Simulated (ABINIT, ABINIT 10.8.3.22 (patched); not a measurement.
## TlBr (Pm-3m): RPA correlation energy against the basis

How does the RPA correlation energy of TlBr (Pm-3m) approach its basis limit?

Program: ABINIT 10.8.3.22 (patched build). Level of theory: PBE and many-body steps on it, plane waves. Results are calculated unless marked as measured.

## Step 1: Starting point

It takes space group Pm-3m (No. 221, cubic). Conventional cell: a = 3.980 Å, b = 3.980 Å, c = 3.980 Å, α = 90.00°, β = 90.00°, γ = 90.00°. Nearest to Tl lie 8 Br at 3.45 Å. Nearest to Br lie 8 Tl at 3.45 Å. Farther neighbours and most contacts between anions are not listed.

Coordinates:

```cif
data_structure
_symmetry_space_group_name_H-M 'Pm-3m'
_symmetry_Int_Tables_number 221
_cell_length_a 3.9800
_cell_length_b 3.9800
_cell_length_c 3.9800
_cell_angle_alpha 90.000
_cell_angle_beta 90.000
_cell_angle_gamma 90.000
_cell_volume 63.04
loop_
_atom_site_label
_atom_site_type_symbol
_atom_site_symmetry_multiplicity
_atom_site_Wyckoff_symbol
_atom_site_fract_x
_atom_site_fract_y
_atom_site_fract_z
_atom_site_occupancy
Tl1 Tl 1 a 0.00000 0.00000 0.00000 1
Br1 Br 1 b 0.50000 0.50000 0.50000 1
```

The cell and positions come from the Crystallography Open Database and are kept as given unless a step says otherwise. Spin-orbit coupling is left out unless a step names it.

## Step 2: Empty states on the mesh, 2×2×2 mesh, 216 bands

This step: ABINIT 10.8.3.22 (patched build); DFT, PBE, plane waves, norm-conserving pseudopotentials.

The sums over transitions need many empty states on a uniform mesh; this step solves for them.

The input, run.abi:

```
acell 3*1.0 Angstrom
rprim 
  3.980000000000 0.000000000000 0.000000000000
  0.000000000000 3.980000000000 0.000000000000
  0.000000000000 0.000000000000 3.980000000000
ntypat 2
znucl 81 35
natom 2
typat 1 2
xred 
  0.000000000000 0.000000000000 0.000000000000
  0.500000000000 0.500000000000 0.500000000000
pp_dirpath "pseudos"
pseudos "Tl.upf, Br.upf"
ecut 27
ngkpt 2 2 2
nshiftk 1
shiftk 0 0 0
kptopt 1
chksymbreak 0
iscf -2
irdden 1
istwfk *1
nband 216
nbdbuf 18
tolwfr 1e-09
nstep 60
prtvol 0
indata_prefix "in"
outdata_prefix "out"
tmpdata_prefix "tmp"
```

Started as:

```console
abinit run.abi > log
```

Numbers of over 12 decimals in the logs are rounded to 6 here.

Output:

```text
.Version 10.8.3.22 of ABINIT. v10.8.2 released Aug 2026.

 Symmetries : space group Pm -3 m (#221); Bravais cP (primitive cubic)
[... echo of the input left out ...]
== DATASET  1 ==================================================================
-   mpi_nproc: 1, omp_nthreads: -1 (-1 if OMP is not activated)

--- !DatasetInfo
iteration_state: {dtset: 1, }
dimensions: {natom: 2, nkpt: 4, mband: 216, nsppol: 1, nspinor: 1, nspden: 1, mpw: 2897, }
cutoff_energies: {ecut:  27.0, pawecutdg:  -1.0, }
electrons: {nelect:   2.00000000E+01, charge:   0.00000000E+00, occopt:   1.00000000E+00, tsmear:   1.00000000E-02, }

 Real(R)+Recip(G) space primitive vectors, cartesian coordinates (Bohr,Bohr^-1):
 R(1)=  7.5211100  0.0000000  0.0000000  G(1)=  0.1329591  0.0000000  0.0000000
 R(2)=  0.0000000  7.5211100  0.0000000  G(2)=  0.0000000  0.1329591  0.0000000
 R(3)=  0.0000000  0.0000000  7.5211100  G(3)=  0.0000000  0.0000000  0.1329591
 Unit cell volume ucvol=  4.2544735E+02 bohr^3
 Angles (23,13,12)=  9.00000000E+01  9.00000000E+01  9.00000000E+01 degrees

 getcut: wavevector=  0.0000  0.0000  0.0000  ngfft=  36  36  36
         ecut(hartree)=     27.000   => boxcut(ratio)=   2.04632

--- Pseudopotential description ------------------------------------------------
- Tl Generated using ONCVPSP code by D. R. Hamann
- 81.00000  13.00000  171031                  znucl, zion, pspdat
12 -101130 2 -1 2032                          pspcod,pspxc,lmax,lloc,mmax
     nproj     2     2     2
  pspatm : epsatm=   37.39256818
         --- l  ekb(1:nproj) -->
             0    6.295440    0.907352
             1    4.391343    0.897014
             2   -2.699491   -0.589612
 pspatm: atomic psp has been read  and splines computed

- Br Generated using ONCVPSP code by D. R. Hamann
- 35.00000   7.00000  171031                  znucl, zion, pspdat
12 -101130 2 -1 1098                          pspcod,pspxc,lmax,lloc,mmax
     nproj     2     2     2
  pspatm : epsatm=   11.64859065
         --- l  ekb(1:nproj) -->
[...]
pspatm: atomic psp has been read  and splines computed

--------------------------------------------------------------------------------

================================================================================
 prteigrs : about to open file out_EIG
 Non-SCF case, kpt    1 (  0.00000  0.00000  0.00000), residuals and eigenvalues=
  1.97E-10  1.52E-10  1.89E-10  1.87E-10  3.09E-10  4.93E-10  1.47E-10  3.19E-11
  2.41E-10  8.81E-10  1.78E-10  8.68E-10  3.62E-11  2.19E-10  6.55E-10  2.34E-10
  1.47E-10  3.05E-10  6.56E-10  8.28E-11  2.01E-10  5.21E-10  1.64E-10  8.33E-10
[...]
-4.2420E-01 -2.9061E-01 -2.9061E-01 -2.8411E-01 -2.8411E-01 -2.8411E-01
 -9.0381E-02  3.2800E-02  3.2800E-02  3.2800E-02  3.3848E-01  3.3848E-01
  3.4607E-01  3.4607E-01  3.4607E-01  4.9017E-01  5.7558E-01  5.7558E-01
[...]
4.4007E+00  4.4007E+00  4.4126E+00  4.4126E+00  4.4193E+00  4.4193E+00
  4.4193E+00  4.4437E+00  4.4439E+00  4.4442E+00  4.4502E+00  4.4712E+00
 prteigrs : prtvol=0 or 1, do not print more k-points.

--- !ResultsGS
iteration_state: {dtset: 1, }
comment   : Summary of ground state results
lattice_vectors:
- [  7.5211100,   0.0000000,   0.0000000, ]
- [  0.0000000,   7.5211100,   0.0000000, ]
- [  0.0000000,   0.0000000,   7.5211100, ]
lattice_lengths: [   7.52111,    7.52111,    7.52111, ]
lattice_angles: [ 90.000,  90.000,  90.000, ] # degrees, (23, 13, 12)
lattice_volume:   4.2544735E+02
convergence: {deltae:  0.000E+00, res2:  0.000E+00, residm:  9.957E-10, diffor:  0.000E+00, }
etotal    :  -7.66013434E+01
entropy   :   0.00000000E+00
fermie    :   8.04876558E-02
cartesian_stress_tensor: null
pressure_GPa: null
xred      :
- [  0.0000E+00,   0.0000E+00,   0.0000E+00, Tl]
- [  5.0000E-01,   5.0000E-01,   5.0000E-01, Br]
cartesian_forces: null
force_length_stats: {min: null, max: null, mean: null, }

 Integrated electronic density in atomic spheres:
 ------------------------------------------------
 Atom  Sphere_radius  Integrated_density
[...]
================================================================================

 ----iterations are completed or convergence reached----

 Mean square residual over all n,k,spin=   39.498E-11; max=  99.571E-11
 reduced coordinates (array xred) for    2 atoms
       0.000000000000      0.000000000000      0.000000000000
       0.500000000000      0.500000000000      0.500000000000

 cartesian coordinates (angstrom) at end:
    1      0.000000     0.000000     0.000000
    2      1.990000     1.990000     1.990000
 length scales=  1.889726125908  1.889726125908  1.889726125908 bohr
              =  1.000000000000  1.000000000000  1.000000000000 angstroms
 prteigrs : about to open file out_EIG
 Eigenvalues (hartree) for nkpt=   4  k points:
 kpt#   1, nband=216, wtk=  0.12500, kpt=  0.0000  0.0000  0.0000 (reduced coord)
[...]
4.39448    4.39448    4.39854    4.40068    4.40068    4.40068    4.41256    4.41257
   4.41925    4.41927    4.41928    4.44369    4.44390    4.44424    4.45016    4.47124
 prteigrs : prtvol=0 or 1, do not print more k-points.

== END DATASET(S) ==============================================================
================================================================================

 -outvars: echo values of variables after computation  --------
            nband         216
             nkpt           4
          spgroup         221
 [... the other variables as echoed above ...]

 Calculation completed.
```

Run time: 77 s. Hardware: 1 MPI rank of Arm Neoverse V2, shared host; peak memory 0.1 GiB.

Numbers from this step:

```
gap                                                           : 1.863 eV
k of the valence top                                          : 0.5, 0, 0
k of the conduction bottom                                    : 0.5, 0, 0
least direct gap                                              : 1.863 eV
k points computed                                             : 4
lowest point of the top converged band, above the valence top : 113.9763 eV
```

On this mesh the gap is 1.863 eV.

The density comes from a self-consistent run that is not shown.

## Step 3: RPA energy: 2×2×2 mesh, 40 bands, screening to 43.5 eV

The RPA dielectric matrix is built and inverted for each q.

This step: RPA screening on PBE, plane waves, norm-conserving pseudopotentials.

run.abi: that of step 2 with these lines changed.

```diff
@@ -20,10 +20,15 @@
 chksymbreak 0
-iscf -2
-irdden 1
 istwfk *1
-nband 216
-nbdbuf 18
-tolwfr 1e-09
-nstep 60
-prtvol 0
+occopt 1
+irdwfk 1
+optdriver 3
+nband 40
+ecuteps 1.6
+inclvkb 2
+awtr 1
+symchi 1
+gwcalctyp 1
+nfreqre 0
+nfreqim 8
+gwrpacorr 1
 indata_prefix "in"
```

Started as:

```console
abinit run.abi > log
```

Output:

```text
.Version 10.8.3.22 of ABINIT. v10.8.2 released Aug 2026.

 Symmetries : space group Pm -3 m (#221); Bravais cP (primitive cubic)
[... echo of the input left out ...]
== DATASET  1 ==================================================================
-   mpi_nproc: 1, omp_nthreads: -1 (-1 if OMP is not activated)

--- !DatasetInfo
iteration_state: {dtset: 1, }
dimensions: {natom: 2, nkpt: 4, mband: 40, nsppol: 1, nspinor: 1, nspden: 1, mpw: 2897, }
cutoff_energies: {ecut:  27.0, pawecutdg:  -1.0, }
electrons: {nelect:   2.00000000E+01, charge:   0.00000000E+00, occopt:   1.00000000E+00, tsmear:   1.00000000E-02, }

 SCREENING: Calculation of the susceptibility and dielectric matrices

 Based on a program developped by R.W. Godby, V. Olevano, G. Onida, and L. Reining.
 Incorporated in ABINIT by V. Olevano, G.-M. Rignanese, and M. Torrent.
.Using double precision arithmetic ; gwpc =  8

[... cell and pseudopotentials left out ...]
--------------------------------------------------------------------------------

 ==== K-mesh for the wavefunctions ====
 Number of points in the irreducible wedge :     4
[... list of points left out ...]
 Together with 48 symmetry operations and time-reversal symmetry
 yields     8 points in the full Brillouin Zone.

 ==== Q-mesh for the screening function ====
 Number of points in the irreducible wedge :     4
[... list of points left out ...]
 Together with 48 symmetry operations and time-reversal symmetry
 yields     8 points in the full Brillouin Zone.

 setmesh: FFT mesh size selected  =    24x   24x   24
          total number of points  =        13824

 vcoul_init : cutoff-mode = AUXILIARY_FUNCTION
 q-points for optical limit:   1
     1)      0.000010    0.000020    0.000030

- screening: taking advantage of time-reversal symmetry
- Maximum band index for partially occupied states nbvw = 10
- Remaining bands to be divided among processors   nbcw = 30
- Number of bands treated by each node ~30

 Number of electrons calculated from density =   20.0000; Expected =   20.0000
 average of density, n =  0.047009
 r_s =    1.7189
 omega_plasma =   20.9145 [eV]

 calculating chi0 at frequencies [eV] :
  1    0.000000E+00    0.000000E+00
  2    0.000000E+00    1.343289E+03
  3    0.000000E+00    2.404413E+02
[...]
8    0.000000E+00    3.079585E+00
  9    0.000000E+00    5.512287E-01

--------------------------------------------------------------------------------
  q-point number  1        q = ( 0.000000, 0.000000, 0.000000) [r.l.u.]
--------------------------------------------------------------------------------
[... chi0 elements left out ...]
  [... further frequencies ...]

 For q-point:  0.000010 0.000020 0.000030
  dielectric constant =  16.4364
  dielectric constant without local fields =  18.1388

  Average fulfillment of the sum rule on Im[epsilon] for q-point    1 :     54.73  [%]
[... wings left out ...]
  q-point number  2        q = ( 0.500000, 0.000000, 0.000000) [r.l.u.]
--------------------------------------------------------------------------------
[... chi0 elements left out ...]
  [... further frequencies ...]

  Average fulfillment of the sum rule on Im[epsilon] for q-point    2 :     72.42  [%]

 [... 2 further q-points ...]
```

Run time: 3.3 s. Hardware: 1 MPI rank; peak memory 0.11 GiB.

This step gave:

| Quantity | Value |
| --- | --- |
| ε∞ with local fields, on this mesh, along the program's q direction | 16.44 |
| the same without local fields | 18.14 |
| plasma frequency | 20.91 eV |
| plane waves in the screening matrix | 33 |
| RPA correlation energy | -9.547 eV |

Local fields lower ε∞ by 9 %. On a Γ-centred mesh this coarse the value itself is usually too large, while a short band sum pulls it down.

## Step 4: RPA energy: 2×2×2 mesh, 76 bands, screening to 70.7 eV

run.abi: that of step 3 with these lines changed.

```diff
@@ -24,4 +24,4 @@
 optdriver 3
-nband 40
-ecuteps 1.6
+nband 76
+ecuteps 2.6
 inclvkb 2
```

Started as:

```console
abinit run.abi > log
```

Output:

```text
.Version 10.8.3.22 of ABINIT. v10.8.2 released Aug 2026.

 Symmetries : space group Pm -3 m (#221); Bravais cP (primitive cubic)
[... echo of the input left out ...]
== DATASET  1 ==================================================================
-   mpi_nproc: 1, omp_nthreads: -1 (-1 if OMP is not activated)

--- !DatasetInfo
iteration_state: {dtset: 1, }
dimensions: {natom: 2, nkpt: 4, mband: 76, nsppol: 1, nspinor: 1, nspden: 1, mpw: 2897, }
cutoff_energies: {ecut:  27.0, pawecutdg:  -1.0, }
electrons: {nelect:   2.00000000E+01, charge:   0.00000000E+00, occopt:   1.00000000E+00, tsmear:   1.00000000E-02, }

 SCREENING: Calculation of the susceptibility and dielectric matrices

 Based on a program developped by R.W. Godby, V. Olevano, G. Onida, and L. Reining.
 Incorporated in ABINIT by V. Olevano, G.-M. Rignanese, and M. Torrent.
.Using double precision arithmetic ; gwpc =  8

[... cell and pseudopotentials left out ...]
--------------------------------------------------------------------------------

 ==== K-mesh for the wavefunctions ====
 Number of points in the irreducible wedge :     4
[...]
- Number of bands treated by each node ~66

 Number of electrons calculated from density =   20.0000; Expected =   20.0000
 average of density, n =  0.047009
 r_s =    1.7189
 omega_plasma =   20.9145 [eV]

 calculating chi0 at frequencies [eV] :
  1    0.000000E+00    0.000000E+00
  2    0.000000E+00    1.343289E+03
  3    0.000000E+00    2.404413E+02
[...]
8    0.000000E+00    3.079585E+00
  9    0.000000E+00    5.512287E-01

--------------------------------------------------------------------------------
  q-point number  1        q = ( 0.000000, 0.000000, 0.000000) [r.l.u.]
--------------------------------------------------------------------------------
[... chi0 elements left out ...]
  [... further frequencies ...]

 For q-point:  0.000010 0.000020 0.000030
  dielectric constant =  16.0680
  dielectric constant without local fields =  18.1910

  Average fulfillment of the sum rule on Im[epsilon] for q-point    1 :     81.33  [%]
[... wings left out ...]
  q-point number  2        q = ( 0.500000, 0.000000, 0.000000) [r.l.u.]
--------------------------------------------------------------------------------
[... chi0 elements left out ...]
  [... further frequencies ...]

  Average fulfillment of the sum rule on Im[epsilon] for q-point    2 :     98.91  [%]

 [... 2 further q-points ...]
```

Elapsed: 5.8 s, on 1 MPI rank; peak memory 0.14 GiB.

This step gave:

```
ε∞ with local fields, on this mesh, along the program's q direction : 16.07
the same without local fields                                       : 18.19
plasma frequency                                                    : 20.91 eV
plane waves in the screening matrix                                 : 81
RPA correlation energy                                              : -16.47 eV
```

(Part 1 of 2 ends here.)

[Paths, hosts, dates, memory and timing lines, banners, echoed tables and standing remarks are left out of the program output.]

[Logs are printed without paths, hosts, clocks, repeated set-up lines and the standing remarks that a program may print on its own settings, such as how far it seeks lower states.]

[Runs of the session that timed out or met a known fault of the program may be left out.]

[Hosts, paths, dates, database ids (printed as entryN), source tags and the programs' standing remarks are cut or masked in the printed files.]

[G0W0 gaps are taken among the corrected bands and points alone; a level outside them can change the order at an edge.]

[Where the unnamed code stands beside ABINIT at settings called matched, ABINIT's density can come from a denser mesh and the files from another edition; pairs whose starting gaps differed by over 0.03 eV were left out, so agreement reads better than it is.]
